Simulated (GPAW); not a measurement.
## Angle-resolved view of the (100) face of fcc Sr (6-atom slab)

Aim: the bands that angle-resolved photoemission would see on the (100) face of fcc Sr (6-atom slab), and the vacuum level.

Calculated with GPAW 26.7.0; DFT, PBEsol, PAW datasets of GPAW, plane waves, scalar-relativistic.

## (1) The structure

The structure is cubic, space group Fm-3m (No. 225). Conventional cell: a = 6.085 Å, b = 6.085 Å, c = 6.085 Å, α = 90.00°, β = 90.00°, γ = 90.00°. Sr has 12 Sr at 4.30 Å nearest.

Structure file:

```cif
data_structure
_symmetry_space_group_name_H-M 'P 1'
_symmetry_Int_Tables_number 1
_cell_length_a 4.3025
_cell_length_b 4.3025
_cell_length_c 4.3025
_cell_angle_alpha 60.000
_cell_angle_beta 60.000
_cell_angle_gamma 60.000
_cell_volume 56.32
loop_
_atom_site_label
_atom_site_type_symbol
_atom_site_fract_x
_atom_site_fract_y
_atom_site_fract_z
_atom_site_occupancy
Sr1 Sr 0.00000 0.00000 0.00000 1
```

## (2) The crystal that the slab is cut from

The crystal itself, as given and without relaxation, is the reference for what the surface changes.

run.py reads:

```python
import json
import numpy as np
from ase import Atoms
from ase.parallel import paropen
from gpaw import GPAW, PW, FermiDirac, Mixer, MixerDif, setup_paths

setup_paths.insert(0, '.')
atoms = Atoms(['Sr'],
              cell=[[0.0, 3.04235, 3.04235], [3.04235, 0.0, 3.04235], [3.04235, 3.04235, 0.0]],
              scaled_positions=[[0.0, 0.0, 0.0]],
              pbc=(True, True, True))
params = dict(mode=PW(420),
              xc='PBEsol',
              kpts={'size': (6, 6, 6), 'gamma': True},
              occupations=FermiDirac(0.05),
              nbands=-4,
              maxiter=200,
              txt='gs.txt')
atoms.calc = calc = GPAW(**params)
atoms.get_potential_energy()
ef = calc.get_fermi_level()
nk, ns = len(calc.get_ibz_k_points()), calc.get_number_of_spins()
out = dict(free=atoms.get_potential_energy(force_consistent=True), ef=ef, nel=calc.get_number_of_electrons(), cell=atoms.cell[:], frac=atoms.get_scaled_positions(wrap=False),
           eig=[[calc.get_eigenvalues(k, s) for k in range(nk)] for s in range(ns)], forces=atoms.get_forces(apply_constraint=False))
with paropen('out.json', 'w') as f:
    json.dump(out, f, default=lambda a: a.tolist())
```

The run is started by

```bash
gpaw-setup -f PBEsol Sr > setup.log
OMP_NUM_THREADS=1 mpirun -n 4 gpaw python run.py > run.log
```

Numbers of over 12 decimals in the logs are rounded to 6 here.

What it wrote:

```text
__  _  _
 | _ |_)|_||  |
 |__||  | ||/\| - 26.7.0

units:  Angstrom and eV
cores:  4
OpenMP: True

Versions:

Paths:

Git-hashes:

OMP_NUM_THREADS: 1

Environment variables:
  GPAW_CPUPY:          False
  GPAW_DEBUG:          False
  GPAW_MPI_BACKEND:    cgpaw
  GPAW_MPI_OPTIONS:    None
  GPAW_NO_C_EXTENSION: False
  GPAW_NO_GPU_MPI:     False
  GPAW_TRACE:          False
  GPAW_USE_GPUS:       False

Input parameters:
  mode=PW(ecut=420.0),
  kpts=MonkhorstPack(size=(6, 6, 6), gamma=True),
  maxiter=200,
  nbands=-4,
  occupations=Occupations(name='fermi-dirac', width=0.05, fixmagmom=False),
  xc=XC(name='PBEsol')

Diagonalizing LCAO Hamiltonian
Converting LCAO to pw mode

       Sr

Atoms  # Å, Bohr magnetons
|   | symbol |        x |        y |        z |    initial magnetic moments |
|---|--------|----------|----------|----------|-----------------------------|
| 0 |     Sr | 0.000000 | 0.000000 | 0.000000 | ( 0.0000,  0.0000,  0.0000) |

Unit cell  # Å
| periodic |        x |        y |        z |  lengths |    angles |
|----------|----------|----------|----------|----------|-----------|
|      yes | 0.000000 | 3.042350 | 3.042350 | 4.302533 | 60.000000 |
|      yes | 3.042350 | 0.000000 | 3.042350 | 4.302533 | 60.000000 |
|      yes | 3.042350 | 3.042350 | 0.000000 | 4.302533 | 60.000000 |

Number of symmetries: 48
Symmetry operations  # r_c * U_cc + t_c -> r_c
|    | kind |            matrix            |
|----|------|------------------------------|
|  0 |  σ   |  1, 0, 0,  1, 0,-1,  1,-1, 0 |
|  1 |  C2  |  1, 0, 0,  1,-1, 0,  1, 0,-1 |
|  2 |  E   |  1, 0, 0,  0, 1, 0,  0, 0, 1 |
|  3 |  σ   |  1, 0, 0,  0, 0, 1,  0, 1, 0 |
|  4 |  C4  |  1, 0,-1,  1, 0, 0,  1,-1, 0 |
|  5 |  S6  |  1, 0,-1,  1,-1, 0,  1, 0, 0 |
|  6 |  σ   |  1, 0,-1,  0, 1,-1,  0, 0,-1 |
|  7 |  C3  |  1, 0,-1,  0, 0,-1,  0, 1,-1 |
|  8 |  S6  |  1,-1, 0,  1, 0, 0,  1, 0,-1 |
|  9 |  C4  |  1,-1, 0,  1, 0,-1,  1, 0, 0 |
| 10 |  C3  |  1,-1, 0,  0,-1, 1,  0,-1, 0 |
| 11 |  σ   |  1,-1, 0,  0,-1, 0,  0,-1, 1 |
| 12 |  σ   |  0, 1, 0,  1, 0, 0,  0, 0, 1 |
| 13 |  C4  |  0, 1, 0,  0, 1,-1, -1, 1, 0 |
| 14 |  C3  |  0, 1, 0,  0, 0, 1,  1, 0, 0 |
| 15 |  S6  |  0, 1, 0, -1, 1, 0,  0, 1,-1 |
| 16 |  C2  |  0, 1,-1,  1, 0,-1,  0, 0,-1 |
| 17 |  σ   |  0, 1,-1,  0, 1, 0, -1, 1, 0 |
| 18 |  S4  |  0, 1,-1,  0, 0,-1,  1, 0,-1 |
| 19 |  C4  |  0, 1,-1, -1, 1, 0,  0, 1, 0 |
| 20 |  C3  |  0, 0, 1,  1, 0, 0,  0, 1, 0 |
| 21 |  σ   |  0, 0, 1,  0, 1, 0,  1, 0, 0 |
| 22 |  S6  |  0, 0, 1,  0,-1, 1, -1, 0, 1 |
| 23 |  C4  |  0, 0, 1, -1, 0, 1,  0,-1, 1 |
| 24 |  S4  |  0, 0,-1,  1, 0,-1,  0, 1,-1 |
| 25 |  C3  |  0, 0,-1,  0, 1,-1,  1, 0,-1 |
| 26 |  C2  |  0, 0,-1,  0,-1, 0, -1, 0, 0 |
| 27 |  S6  |  0, 0,-1, -1, 0, 0,  0,-1, 0 |
| 28 |  S4  |  0,-1, 1,  1,-1, 0,  0,-1, 0 |
| 29 |  C4  |  0,-1, 1,  0, 0, 1, -1, 0, 1 |
| 30 |  C2  |  0,-1, 1,  0,-1, 0,  1,-1, 0 |
| 31 |  σ   |  0,-1, 1, -1, 0, 1,  0, 0, 1 |
| 32 |  C3  |  0,-1, 0,  1,-1, 0,  0,-1, 1 |
| 33 |  S6  |  0,-1, 0,  0, 0,-1, -1, 0, 0 |
| 34 |  S4  |  0,-1, 0,  0,-1, 1,  1,-1, 0 |
| 35 |  C2  |  0,-1, 0, -1, 0, 0,  0, 0,-1 |
| 36 |  C2  | -1, 1, 0,  0, 1, 0,  0, 1,-1 |
| 37 |  S6  | -1, 1, 0,  0, 1,-1,  0, 1, 0 |
| 38 |  S4  | -1, 1, 0, -1, 0, 1, -1, 0, 0 |
| 39 |  C3  | -1, 1, 0, -1, 0, 0, -1, 0, 1 |
| 40 |  S6  | -1, 0, 1,  0, 0, 1,  0,-1, 1 |
| 41 |  C2  | -1, 0, 1,  0,-1, 1,  0, 0, 1 |
| 42 |  C3  | -1, 0, 1, -1, 1, 0, -1, 0, 0 |
| 43 |  S4  | -1, 0, 1, -1, 0, 0, -1, 1, 0 |
| 44 |  C2  | -1, 0, 0,  0, 0,-1,  0,-1, 0 |
| 45 |  i   | -1, 0, 0,  0,-1, 0,  0, 0,-1 |
| 46 |  σ   | -1, 0, 0, -1, 1, 0, -1, 0, 1 |
| 47 |  C2  | -1, 0, 0, -1, 0, 1, -1, 1, 0 |

BZ-sampling:
  Number of BZ points: 216
  Number of IBZ points: 16

  Monkhorst-Pack size: [6, 6, 6]
  Monkhorst-Pack shift: [0.083333, 0.083333, 0.083333]

K-points  # in reciprocal-cell coordinates
|     |                                coordinates |     weight |
|-----|--------------------------------------------|------------|
|   0 | (  0.00000000,   0.00000000,   0.00000000) | 0.00462963 |
|   1 | (  0.16666667,   0.16666667,   0.00000000) | 0.02777778 |
|   2 | (  0.16666667,   0.16666667,   0.16666667) | 0.03703704 |
|   3 | (  0.33333333,   0.16666667,   0.16666667) | 0.05555556 |
|   4 | (  0.33333333,   0.33333333,  -0.33333333) | 0.05555556 |
|   5 | (  0.33333333,   0.33333333,   0.00000000) | 0.02777778 |
|   6 | (  0.33333333,   0.33333333,   0.16666667) | 0.11111111 |
|   7 | (  0.33333333,   0.33333333,   0.33333333) | 0.03703704 |
|   8 | (  0.50000000,   0.33333333,  -0.33333333) | 0.11111111 |
|   9 | (  0.50000000,   0.33333333,  -0.16666667) | 0.05555556 |
| ... |                                            |            |
|  15 | (  0.50000000,   0.50000000,   0.50000000) | 0.01851852 |

Plane wave coefficients: 1113
Cutoff: 420.0 eV

Spin-components: 1 (collinear spins)
Bands:           9
Projectors:      5
Spin-degeneracy: 2
Datatype:        complex128

  Storage: CPU
  Wave functions: 2_458_368 bytes (614_592 per core)
  Projectors: 4_097_280 bytes (1_024_320 per core)

Parallelization:
  kpt:    4
  domain: 1
  band:   1

Density:
  Valence electrons: 10.0
  Components: 1
  Grid points: [21 21 21]
  Charge: 0.0  # |e|

Potential:
  Grid points: [21 21 21]

species:
  Sr:
    name:    Strontium
    Z:       38.0
    valence: 10
    core:    28
    charge:  0.0  # [|e|]
    compensation charges:
      type: gauss
      rc: 0.40  # [Å]
      lmax: 2
    cutoffs:
      filter: 2.39  # [Å]
      core: 1.85  # [Å]
    projectors
    | kind |    occ | energy [eV] | rcut [Å] |
    |------|--------|-------------|----------|
    |   4s |  2.000 |     -40.857 |    1.291 |
    |   5s |  2.000 |      -3.535 |    1.291 |
    |   4p |  6.000 |     -22.811 |    1.291 |
    |    p |        |       4.401 |    1.291 |
    |    d |        |       0.000 |    1.254 |

    Using partial waves for Sr as LCAO basis

Reference energy: -86444.585645  # eV

eigensolver:
  PPCG
  Converge bands: occupied
  niter=2

density mixing:
  MSR1-Mixer
  Pratt-step length: 0.05
  Maximum mixing coefficient: 0.75
  Old densities: 10
  SVD Regularization: 0.005
  Good broyden scale: 1.0
  Trust region scale: 1.0
  Backstep threshold: 4.0
  History deletion threshold: 6.0
  Fourier metric: weight=20.0, sigma=0.015

occupation numbers:
  Fermi-Dirac:
    width: 0.0500  # eV

poisson solver:
  ecut: 3360.0  # eV

xc functional:
  name: PBEsol with 2 nearest neighbor stencil

Initialization done in: 1.764 s

convergence criteria:
- Maximum [total energy] change in last 3 cyles: 0.0005 eV / valence electron
- Maximum integral of absolute [dens]ity change: 0.0001 electrons / valence electron
- Maximum integral of absolute [eigenst]ate change: 4e-08 eV^2 / valence electron
maximum number of iterations: 200

SCF iterations
|iter     |     time |      energy | eigst |  dens |
|---------|----------|-------------|-------|-------|
|iter:   1|       0s |   -1.805488 | +0.15 |       |
|iter:   2|       0s |   -1.868791 | -1.21 | -1.57 |
|iter:   3|       0s |   -1.831519 | -2.25 | -1.57 |
|iter:   4|       0s |   -1.830194 | -3.22 | -1.89 |
|iter:   5|       0s |   -1.830462c| -3.83 | -1.94 |
|iter:   6|       1s |   -1.830463c| -6.03 | -2.80 |
|iter:   7|       1s |   -1.830464c| -7.07 | -3.79 |
|iter:   8|       1s |   -1.830464c| -7.49c| -4.27c|

Converged in 8 steps
SCF loop duration: 1.450 s (0.181 s/step)
Energy contributions relative to reference atoms: (reference = -86444.585645)

Energy contributions:
  Kinetic:          -1.740145
  Coulomb:           3.157396
  Zero:             -0.154344
  External:          0.000000
  Xc:               -3.083606
  Entropy:          -0.019529
  Spinorbit:         0.000000
  ----------------------------
  Free energy:      -1.840229
  Extrapolated:     -1.830464

dipole moment: (-23.942506, -23.942506, -23.942506)  # |e|*Ang

Fermi level: 3.339
Eigenvalues  # (at kpt = [0.000, 0.000, 0.000])
| band index |      eig [eV] | occ [0-2] |
|------------|---------------|-----------|
|          0 |       -33.206 |     2.000 |
|          1 |       -15.130 |     2.000 |
|          2 |       -15.130 |     2.000 |
|          3 |       -15.130 |     2.000 |
|          4 |        -0.283 |     2.000 |
|          5 |         5.671 |     0.000 |
|          6 |         5.671 |     0.000 |
|          7 |         5.673 |     0.000 |
|          8 |         7.106 |     0.000 |

Gap: 0.051 eV
Transition (v -> c):
  (s=0, k=8, n=4, [0.50, 0.33, -0.33]) -> (s=0, k=8, n=5, [0.50, 0.33, -0.33])
No difference between direct/indirect transitions

Forces  # eV/Ang
|       x |        y |        z |
|---------|----------|----------|
| 0.00000 | -0.00000 | -0.00000 |  # Sr   0

Force computation time: 0.012  # s
```

Run time: 6.3 s. Hardware: 4 MPI ranks of Intel Xeon Platinum 8488C (Sapphire Rapids), shared host.

Numbers from this step:

- free energy: -1.840 eV
- Fermi energy: 3.339 eV
- gap on the k-mesh: 0.05055 eV

[end of part 1 of 4]

[Logs are printed without paths, hosts, clocks, repeated set-up lines and the standing remarks that a program may print on its own settings, such as how far it seeks lower states.]

[Hosts, paths, dates, database ids (printed as entryN), source tags and the programs' standing remarks are cut or masked in the printed files.]

[Maps of the electrostatic potential energy from the unnamed code leave out the sawtooth potential of an applied field or a dipole correction, so their vacuum need not be flat; work functions include it.]
